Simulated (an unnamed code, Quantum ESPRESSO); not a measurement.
# V(100), 5 layers, one monolayer of Sn on bridge sites: vacuum level and surface dipole, part 4 of 6

How much energy does it take to lift an electron out of V(100), 5 layers, one monolayer of Sn on bridge sites, and how far do the settings matter?

Quantum ESPRESSO 7.5; plane-wave DFT, PBE, GBRV ultrasoft pseudopotentials; geometry and cross-check by the unnamed code with PAW datasets.

So far. Step 7 (Projections on atomic orbitals): The atomic orbitals miss 0.9 % of the occupied states; for empty states the projections can miss much more. Step 8 (SCF with pw.x: open boundaries by the effective …): More iterations help only where the error still falls; otherwise the mixing, the start or the set-up has to change.

## (9) Ground state: vdW-DF-cx, GBRV ultrasoft

Next, another level on the same atoms.

Level of this step: plane-wave DFT, vdW-DF-cx, GBRV ultrasoft pseudopotentials made under PBE (Quantum ESPRESSO 7.5). input_dft overrides the functional of the files.

gbrv-vdw-df-cx.in reads:

```
&control
  prefix = 'gbrv-vdw-df-cx'
  outdir = './out'
  pseudo_dir = './pseudo'
  calculation = 'scf'
  tprnfor = .true.
/
&system
  ibrav = 0
  nat = 6
  ntyp = 2
  ecutwfc = 40
  ecutrho = 200
  input_dft = 'vdw-df-cx'
  occupations = 'smearing'
  smearing = 'mv'
  degauss = 0.02
  assume_isolated = 'esm'
  esm_bc = 'bc1'
/
&electrons
  conv_thr = 1e-07
  mixing_beta = 0.4
  electron_maxstep = 120
  mixing_mode = 'local-TF'
/
ATOMIC_SPECIES
  V   50.9415  v_pbe_v1.4.uspp.F.UPF
  Sn  118.7100  sn_pbe_v1.4.uspp.F.UPF
CELL_PARAMETERS angstrom
  3.02000000000000 0.00000000000000 0.00000000000000
  0.00000000000000 3.02000000000000 0.00000000000000
  0.00000000000000 0.00000000000000 25.04000000000000
ATOMIC_POSITIONS crystal
  V   0.000000000000 0.000000000000 -0.167485857749
  V   0.500000000000 0.500000000000 -0.107182343449
  V   0.000000000000 0.000000000000 -0.046878829049
  V   0.500000000000 0.500000000000 0.013183636974
  V   0.000000000000 0.000000000000 0.066157308379
  Sn  0.500000000000 0.000000000000 0.167485857749
K_POINTS automatic
  8 8 1 0 0 0
```

On the command line:

```console
> OMP_NUM_THREADS=1 mpirun -n 4 pw.x -nk 4 -in gbrv-vdw-df-cx.in > gbrv-vdw-df-cx.out
```

Output:

```text
[banner, memory and clock lines left out]
Program PWSCF v.7.5 starts
[citation notice left out]

[...]
Message from routine setup:
[...]
bravais-lattice index     =            0
     lattice parameter (alat)  =       5.7070  a.u.
     unit-cell volume          =    1541.1496 (a.u.)^3
     number of atoms/cell      =            6
     number of atomic types    =            2
     number of electrons       =        79.00
     number of Kohn-Sham states=           48
     kinetic-energy cutoff     =      40.0000  Ry
     charge density cutoff     =     200.0000  Ry
     scf convergence threshold =      1.0E-07
     mixing beta               =       0.4000
     number of iterations used =            8  local-TF  mixing
     Exchange-correlation= VDW-DF-CX
                           (   1   4  27   0   1   0   0)

     Effective Screening Medium Method
     Boundary Conditions: Vacuum-Slab-Vacuum
     total charge in unit cell        =   0.0000
     grid points for fit at edges     =        4

[...]
PseudoPot. # 1 for V  read from file:
     ./pseudo/v_pbe_v1.4.uspp.F.UPF
     Pseudo is Ultrasoft + core correction, Zval = 13.0
     Generated by new atomic code, or converted to UPF format
     Using radial grid of  853 points,  6 beta functions with:
                l(1) =   0
                l(2) =   0
                l(3) =   1
                l(4) =   1
                l(5) =   2
                l(6) =   2
     Q(r) pseudized with  8 coefficients,  rinner =    1.100   1.100   1.100
                                                       1.100   1.100

     PseudoPot. # 2 for Sn read from file:
     ./pseudo/sn_pbe_v1.4.uspp.F.UPF
     Pseudo is Ultrasoft + core correction, Zval = 14.0
     Generated by new atomic code, or converted to UPF format
     Using radial grid of  891 points,  6 beta functions with:
                l(1) =   0
                l(2) =   0
                l(3) =   1
                l(4) =   1
                l(5) =   2
                l(6) =   2
     Q(r) pseudized with  8 coefficients,  rinner =    1.350   1.350   1.350
                                                       1.350   1.350

     atomic species   valence    mass     pseudopotential
     V                13.00    50.94150     V ( 1.00)
     Sn               14.00   118.71000     Sn( 1.00)

      4 Sym. Ops. (no inversion) found

[...]
number of k points=    25  Marzari-Vanderbilt smearing, width (Ry)=  0.0200
[...]
Dense  grid:    73577 G-vectors     FFT dimensions: (  25,  25, 216)

     Smooth grid:    52827 G-vectors     FFT dimensions: (  24,  24, 192)

     Check: negative core charge=   -0.000003

     Initial potential from superposition of free atoms

     starting charge      77.9938, renormalised to      79.0000

     negative rho (up, down):  6.648E-03 0.000E+00

     %%%%%%%%%%%%%%%%%%%%%%%%%%%%%%%%%%%%%%%%%%%%%%%%%%%%%%%%%%%%%%%%%%%%%%%%
     %                                                                      %
     % You are using vdW-DF, which was implemented by the Thonhauser group. %
     % possible and the two reviews that describe the various versions:     %
     %                                                                      %
     %                                                                      %
     % If you are calculating stress with vdW-DF, please also cite:         %
     %                                                                      %
     %                                                                      %
     %%%%%%%%%%%%%%%%%%%%%%%%%%%%%%%%%%%%%%%%%%%%%%%%%%%%%%%%%%%%%%%%%%%%%%%%

     %%%%%%%%%%%%%%%%%%%%%%%%%%%%%%%%%%%%%%%%%%%%%%%%%%%%%%%%%%%%%%%%%%%%%%%%
     %                                                                      %
     %  vdW-DF NEWS:                                                        %
     %                                                                      %
     %  * vdW-DF3 is now available. DOI: 10.1021/acs.jctc.0c00471           %
     %    use with input_dft = 'vdW-DF3-opt1' or 'vdW-DF3-opt2'             %
     %                                                                      %
     %  * Unscreened and range-separated hybrid vdW-DF-cx functionals       %
     %    DOI: 10.1063/1.4986522 and 10.1088/1361-648X/ac2ad2               %
     %    use with input_dft = 'vdW-DF-cx0'    and 'vdW-DF-ahcx'            %
     %  * Unscreened and range-separated hybrid vdW-DF2-b86r functionals    %
     %    DOI: 10.1063/1.4986522 and DOI: 10.1103/PhysRevX.12.041003        %
     %    use with input_dft = 'vdW-DF2-br0' and 'vdW-DF2-ahbr'             %
     %                                                                      %
     %%%%%%%%%%%%%%%%%%%%%%%%%%%%%%%%%%%%%%%%%%%%%%%%%%%%%%%%%%%%%%%%%%%%%%%%

     Starting wfcs are   59 randomized atomic wfcs

     Self-consistent Calculation

     iteration #  1     ecut=    40.00 Ry     beta= 0.40
     Davidson diagonalization with overlap
     c_bands:  3 eigenvalues not converged
     c_bands:  4 eigenvalues not converged
     c_bands:  4 eigenvalues not converged
     c_bands:  5 eigenvalues not converged
     c_bands:  3 eigenvalues not converged
     c_bands:  1 eigenvalues not converged
     ethr =  1.00E-02,  avg # of iterations = 39.8

     negative rho (up, down):  2.265E+00 0.000E+00

     total energy              =     112.88587789 Ry
     estimated scf accuracy    <    4521.44712502 Ry

     iteration #  2     ecut=    40.00 Ry     beta= 0.40
[...]
negative rho (up, down):  7.964E-01 0.000E+00

[...]
total energy              =    -584.80016502 Ry
     estimated scf accuracy    <   17272.35863300 Ry

     iteration #  3     ecut=    40.00 Ry     beta= 0.40
[...]
c_bands:  5 eigenvalues not converged
     c_bands:  5 eigenvalues not converged
[...]
negative rho (up, down):  7.890E-01 0.000E+00

[...]
total energy              =    -855.97720501 Ry
     estimated scf accuracy    <     380.12833744 Ry

     iteration #  4     ecut=    40.00 Ry     beta= 0.40
[...]
c_bands:  4 eigenvalues not converged
     c_bands:  2 eigenvalues not converged
     c_bands:  3 eigenvalues not converged
     c_bands:  3 eigenvalues not converged
     c_bands:  1 eigenvalues not converged
[...]
negative rho (up, down):  6.757E-01 0.000E+00

[...]
total energy              =    -904.46585864 Ry
     estimated scf accuracy    <     458.93155614 Ry

     iteration #  5     ecut=    40.00 Ry     beta= 0.40
[...]
negative rho (up, down):  6.749E-01 0.000E+00

[...]
total energy              =    -904.88278557 Ry
     estimated scf accuracy    <     465.74340902 Ry

     iteration #  6     ecut=    40.00 Ry     beta= 0.40
[...]
negative rho (up, down):  9.473E-01 0.000E+00

[...]
total energy              =    -915.15384738 Ry
     estimated scf accuracy    <     468.50470607 Ry

[...]
iteration # 90     ecut=    40.00 Ry     beta= 0.40
[...]
negative rho (up, down):  8.014E-03 0.000E+00

[...]
total energy              =    -883.89550700 Ry
     estimated scf accuracy    <       0.00000076 Ry

     iteration # 91     ecut=    40.00 Ry     beta= 0.40
[...]
negative rho (up, down):  8.013E-03 0.000E+00

[...]
total energy              =    -883.89550542 Ry
     estimated scf accuracy    <       0.00000066 Ry

     iteration # 92     ecut=    40.00 Ry     beta= 0.40
[...]
negative rho (up, down):  8.015E-03 0.000E+00

[...]
total energy              =    -883.89549921 Ry
     estimated scf accuracy    <       0.00000013 Ry

     iteration # 93     ecut=    40.00 Ry     beta= 0.40
[...]
negative rho (up, down):  8.010E-03 0.000E+00

[...]
End of self-consistent calculation

          k = 0.0000 0.0000 0.0000 (  6563 PWs)   bands (ev):

   -68.4156 -68.1384 -67.9925 -67.8471 -67.6482 -42.3495 -42.2329 -42.2302
   -42.0737 -42.0435 -42.0141 -41.9767 -41.8425 -41.8368 -41.7428 -41.5927
   -41.5898 -41.4731 -41.3500 -41.3491 -25.6839 -25.4608 -25.2848 -25.2700
   -25.2430 -14.0142 -10.4018  -9.0961  -7.7112  -7.1766  -7.0447  -6.8057
    -6.4277  -5.7448  -5.0516  -4.3017  -4.0613  -4.0611  -3.9925  -3.8907
    -3.8776  -3.6313  -3.6091  -3.5292  -3.4606  -2.6609  -2.6438  -2.6344

          k = 0.0000 0.1250 0.0000 (  6559 PWs)   bands (ev):

   -68.4118 -68.1311 -67.9853 -67.8498 -67.6536 -42.3551 -42.2613 -42.2246
   -42.1151 -42.0659 -41.9962 -41.9475 -41.8996 -41.8289 -41.6938 -41.6210
   -41.5979 -41.4493 -41.3675 -41.3648 -25.6469 -25.4413 -25.2907 -25.2831
   -25.2600 -13.7583 -10.1061  -8.8405  -7.5387  -7.0371  -6.8729  -6.7216
    -6.2693  -5.6057  -5.1073  -4.4103  -4.4019  -4.2861  -4.1531  -3.9374
    -3.8486  -3.7980  -3.7052  -3.1299  -3.0871  -2.9610  -2.7338  -2.2375

[...]
the Fermi energy is    -4.2917 ev

!    total energy              =    -883.89552572 Ry
     estimated scf accuracy    <       0.00000002 Ry
     smearing contrib. (-TS)   =       0.00044526 Ry
     internal energy E=F+TS    =    -883.89597099 Ry

     The total energy is F=E-TS. E is the sum of the following terms:
     one-electron contribution =   14466.87478531 Ry
     hartree contribution      =   -7250.50740248 Ry
     xc contribution           =    -140.25316126 Ry
     ewald contribution        =   -7960.01019256 Ry

     convergence has been achieved in  93 iterations

     negative rho (up, down):  8.010E-03 0.000E+00

     Forces acting on atoms (cartesian axes, Ry/au):

     atom    1 type  1   force =     0.00000000    0.00000000    0.06054438
     atom    2 type  1   force =     0.00000000    0.00000000   -0.03769492
     atom    3 type  1   force =     0.00000000    0.00000000   -0.00837179
     atom    4 type  1   force =     0.00000000    0.00000000    0.00158864
     atom    5 type  1   force =     0.00000000    0.00000000   -0.01012998
     atom    6 type  2   force =     0.00000000    0.00000000   -0.00606939

     Total force =     0.072791     Total SCF correction =     0.000697

[...]
```

Read from the output:

| Item | Value |
| --- | --- |
| free energy | -12026.0113 eV |
| Fermi energy | -4.292 eV |
| vacuum line at the lower end of the cell, over the Fermi level | 3.975 eV |
| vacuum line at the upper end of the cell, over the Fermi level | 4.608 eV |

The potential energy, planar mean oscillates, so the rows of the table below give means over windows of 1.51 Å about each position, cut where the curve ends. Its maxima inside the range that stand out by 2 % of the span (Å: eV): -3.5: -5.88, -2.0: -5.88, -0.5: -5.97, 0.9: -8.94, 2.9: 0.926. Its minima: -4.2: -14.2, -2.7: -13.9, -1.2: -14.0, 0.3: -14.1, 1.6: -14.4, 4.2: -16.8.

Electrostatic potential energy of an electron; zero at the Fermi level. Table of potential energy, planar mean by z; means over each step:

| z (Å) | potential energy, planar mean (eV) |
| --- | --- |
| -11.76 | 3.98 |
| -10.25 | 3.98 |
| -8.74 | 3.97 |
| -7.23 | 3.88 |
| -5.72 | 2.12 |
| -4.21 | -9.57 |
| -2.71 | -9.90 |
| -1.20 | -9.99 |
| 0.31 | -10.6 |
| 1.82 | -9.25 |
| 3.33 | -5.07 |
| 4.85 | -6.98 |
| 6.35 | 4.15 |
| 7.86 | 4.60 |
| 9.37 | 4.61 |
| 10.88 | 4.61 |
| 12.39 | 4.61 |

The vacuum levels are read from the outermost 0.7 Å of the cell on either side.

(Continued in part 5 of 6.)

[Logs are printed without paths, hosts, clocks, repeated set-up lines and the standing remarks that a program may print on its own settings, such as how far it seeks lower states.]

[Hosts, paths, dates, database ids (printed as entryN), source tags and the programs' standing remarks are cut or masked in the printed files.]

[Maps of the electrostatic potential energy from the unnamed code leave out the sawtooth potential of an applied field or a dipole correction, so their vacuum need not be flat; planar profiles and work functions include it.]
